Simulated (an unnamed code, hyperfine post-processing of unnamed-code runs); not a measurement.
# LiFePO4: isotropic lines and sites in a paramagnetic 7Li spectrum

Calculated values: DFT, PBEsol+U, plane-wave PAW, default files (PAW set soft_2), collinear spin, scalar-relativistic (unnamed code), contact and point-dipole shifts scaled to 320 K with Θ = 0 K (a pure Curie law); spin-only moments, above the ordering temperature.

```xyz
28
Lattice="4.7635 0.0000 0.0000 0.0000 6.9154 0.0000 0.0000 0.0000 9.5412" Properties=species:S:1:pos:R:3 pbc="T T T"
Fe    4.0588    5.0038    8.3244
Fe    0.7047    1.5461    5.9875
Fe    3.0865    1.9116    3.5538
Fe    1.6770    5.3693    1.2168
P     1.8086    6.8970    7.9788
P     2.9549    3.4393    6.3331
P     0.5731    0.0184    3.2081
P     4.1904    3.4761    1.5625
O     1.1532    5.6590    8.6895
O     1.0959    1.2791    8.3924
O     3.2890    6.8818    8.4001
O     3.1388    3.3093    7.8701
O     1.6248    6.7671    6.4418
O     1.4745    3.4241    5.9118
O     3.6677    4.7368    5.9195
O     3.6103    2.2013    5.6224
O     1.2286    1.2565    3.9189
O     1.2859    5.6363    3.6218
O     3.8563    0.0336    3.6294
O     4.0065    3.6061    3.0995
O     0.7570    0.1484    1.6711
O     0.9073    3.4913    1.1412
O     3.4776    2.1786    1.1489
O     3.5350    4.7142    0.8517
Li    2.0709    2.5739    9.3771
Li    2.6926    6.0316    4.9348
Li    5.0744    4.3415    4.6065
Li   -0.3109    0.8838    0.1642
```

7Li MAS at 4.7 T (77.8 MHz), 20 kHz, 320 K; contact and dipolar shift alone, no orbital or quadrupolar part; lines under 1.5 % of the strongest are left out. Lines of the NMR spectrum (strongest = 100):

| position (ppm) | intensity |
| --- | --- |
| -957.0 | 1.6 |
| -699.8 | 9.0 |
| -442.7 | 32 |
| -185.5 | 100 |
| 71.6 | 77 |
| 328.8 | 60 |
| 585.9 | 40 |
| 843.1 | 14 |
| 1100.2 | 3.3 |

**Question.** Which lines are isotropic ones rather than spinning sidebands, and which Li atoms give them?

Sidebands are spaced by 257 ppm (the spinning rate over the resonance of 77.8 MHz). An isotropic line need not be the tallest: it is the area-weighted centre of its own family of sidebands, and the one that stays put when the rate is changed. Isotropic shifts: 72 ppm for atom 25 and the 3 atoms equivalent to it (4 Fe through links of 103° (1), 113 to 121° (2) and 124° (1)), reduced anisotropy 806 ppm.

Cost of the run (unnamed code, SCF and fields at the nuclei, PBEsol+U, spin-polarised, LiFePO4, 28 atoms, k-mesh 5×4×3, cutoff 420 eV): 2.9 min of wall time on 4 threads of Arm Neoverse V2, shared host.

[Logs are printed without paths, hosts, clocks, repeated set-up lines and the standing remarks that a program may print on its own settings, such as how far it seeks lower states.]

[Hosts, paths, dates, database ids (printed as entryN), source tags and the programs' standing remarks are cut or masked in the printed files.]
